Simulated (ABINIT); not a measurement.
Related calculations, starting from PtSe2 (P-3m1).

```xyz
3
Lattice="3.7173 0.0000 0.0000 -1.8587 3.2193 0.0000 0.0000 0.0000 5.8201" Properties=species:S:1:pos:R:3 pbc="T T T"
Pt    0.0000    0.0000    0.0000
Se    1.8587    1.0731    4.4965
Se    0.0000    2.1462    1.3236
```

The cell is the Materials Project's (PBE, PBE+U or r2SCAN) relaxed one; the ions were relaxed with PBE. Spin-orbit coupling is left out unless a run names it.

Gaps on the mesh. One mesh (3×3×2), Godby-Needs plasmon pole, bands up to a fixed energy, so that their count changes with the cell; biaxial strain per length. The ions were relaxed in each strained cell. Program: ABINIT 10.8.3.

| run | strain (%) | PBE gap (eV) | G0W0 gap (eV) |
| --- | --- | --- | --- |
| -2 % | -2 | 0.669 | 1.464 |
| -1 % | -1 | 0.684 | 1.483 |
| +0 % | 0 | 0.699 | 1.500 |
| +2 % | 2 | 0.742 | 1.539 |

Q: Fit the last column against the strain by a parabola and predict the withheld run, +1 % (strain = 1). How good is the prediction?

A parabola y = a + b x + c x² by least squares on 4 rows; the slopes between neighbouring rows, +0.0190, +0.0170 and +0.0195 eV per %, rise and fall, which is numerical noise more than curvature, so slope and curvature are rough.

G0W0: 1.501 +0.01865 x +0.00025 x² eV, with an r.m.s. residual of 0.001 eV. It predicts 1.519 eV; the run gave 1.515 eV, a miss of −0.004 eV, 5 % of the range of the series. The prediction is good.

At zero strain the slopes are +18 (PBE) and +19 (G0W0) meV per %.

Limits: not at the basis limit; no spin polarisation; d states lean on the start; no spin-orbit coupling; coarse k mesh.

Wall times in the study that this comes from, which may hold more runs than are used here (ABINIT, PBE, PtSe2, 3 atoms, cutoff 48 Ha), all on 4 MPI ranks of Arm Neoverse V2, shared host:

| run | k-mesh | bands | screening cutoff | frequencies | runs | wall time |
| --- | --- | --- | --- | --- | --- | --- |
| SCF | 6×6×4 | – | – | – | 5 | 75 to 89 s each |
| states at fixed density | 3×3×2 | 149 to 160 | – | – | 5 | 69 to 76 s each |
| screening | 3×3×2 | 137 to 146 | 6 Ha | plasmon pole | 5 | 44 to 54 s each |
| G0W0 self-energy | 3×3×2 | 137 to 146 | 6 Ha | plasmon pole | 5 | 12 to 20 s each |

Each time is that of one step. Some steps read the files of earlier runs, which need not all be listed here.

[Paths, hosts, dates, memory and timing lines, banners, echoed tables and standing remarks are left out of the program output.]

[Logs are printed without paths, hosts, clocks, repeated set-up lines and the standing remarks that a program may print on its own settings, such as how far it seeks lower states.]

[Runs of the session that timed out or met a known fault of the program may be left out.]

[Hosts, paths, dates, database ids (printed as entryN), source tags and the programs' standing remarks are cut or masked in the printed files.]

[G0W0 gaps are taken among the corrected bands and points alone; a level outside them can change the order at an edge.]

[Where the unnamed code stands beside ABINIT at settings called matched, ABINIT's density can come from a denser mesh and the files from another edition; pairs whose starting gaps differed by over 0.03 eV were left out, so agreement reads better than it is.]
